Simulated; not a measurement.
# SrO (Fm-3m): vibrational entropy S against temperature, fitted and tested on a withheld row

The database entry behind the starting cell differs from later determinations by our own check (about 0.5 % short), so it need not match the best structure at ambient conditions.

System: SrO (Fm-3m), 1 Sr and 1 O in the cell. Cell as run: a = 3.581, b = 3.581, c = 3.581 Å, angles 60.0, 60.0, 60.0°, 2 atoms. From the study “SrO (Fm-3m): phonons and vibrational spectra”.

Method: DFT LDA, scalar-relativistic, plane waves, PAW. Settings shared by all rows: cutoff 420 eV, 8×8×8 k-mesh, 4×4×4 q-mesh, fixed occupations. Without the field, the optical modes at Γ form one degenerate level at 216 cm⁻¹. With the macroscopic field of the longitudinal modes the top of the zone-centre spectrum lies at 472 cm⁻¹, against 216 cm⁻¹ without it. These are harmonic frequencies at zero temperature: anharmonic shifts, linewidths and thermal expansion are left out.

Harmonic thermodynamic functions per atom, from the density of states. Interpolated from a 4×4×4 q mesh.

The table, with one value held back:

```csv
temperature (K),vibrational entropy S (J/mol-atom/K)
0,0.00
50,1.64
100,7.12
200,18.33
300,26.91
400,33.50
500,38.78
600,43.17
700,?
800,50.19
900,53.09
1000,55.68
```

Fit the rows given and predict the vibrational entropy S at temperature = 700 K.

**Law.** At high temperature the harmonic entropy is S = 3R [ln(T/θ₀) + 1] + b/T², with kθ₀ the geometric mean of ħω, so S − 3R ln T is a straight line in 1/T² (3R = 24.943 J/(mol K), T in K). Only rows from 300 K up are used. In symbols, S − 3R ln T = c0 + c1 (10⁴/T²), with vibrational entropy S in J/mol-atom/K.

**Fit.** Least squares on 7 rows: the means are 0.0399084 for 10⁴/T² and -116.241 for S − 3R ln T; the sums about the means are Sxx = 0.00797109 and Sxy = 0.0993899. So c1 = Sxy/Sxx = 12.4688 and c0 = -116.241 − c1 × 0.0399084 = -116.739.

```csv
temperature (K),10⁴/T²,S − 3R ln T,computed,fit,computed − fit
300,0.11111,-115.3617,26.91,26.918,-0.008
400,0.0625,-115.9475,33.50,33.488,0.012
500,0.04,-116.2335,38.78,38.773,0.007
600,0.027778,-116.3912,43.17,43.169,0.001
800,0.015625,-116.5469,50.19,50.193,-0.003
900,0.012346,-116.5849,53.09,53.090,0.000
1000,0.01,-116.6229,55.68,55.689,-0.009
```

The intercept is 3R (1 − ln θ₀), so θ₀ = exp(1 − c0/3R) = 293 K, or 204 cm⁻¹.

**Prediction.** At temperature = 700 K, 10⁴/T² = 0.020408, the fit gives S − 3R ln T = -116.4845, so the law predicts 46.922 J/mol-atom/K. The computed value is 46.92 J/mol-atom/K, within one unit of its last digit of the prediction. The row lies between fitted rows, so this is an interpolation.

Measured cost: 60 s on 4 threads of Arm Neoverse N1, shared host (DFPT phonons, LDA, SrO, 2 atoms, k-mesh 8×8×8, cutoff 420 eV, q-mesh 4×4×4).

[Logs are printed without paths, hosts, clocks, repeated set-up lines and the standing remarks that a program may print on its own settings, such as how far it seeks lower states.]

[Hosts, paths, dates, database ids (printed as entryN), source tags and the programs' standing remarks are cut or masked in the printed files.]
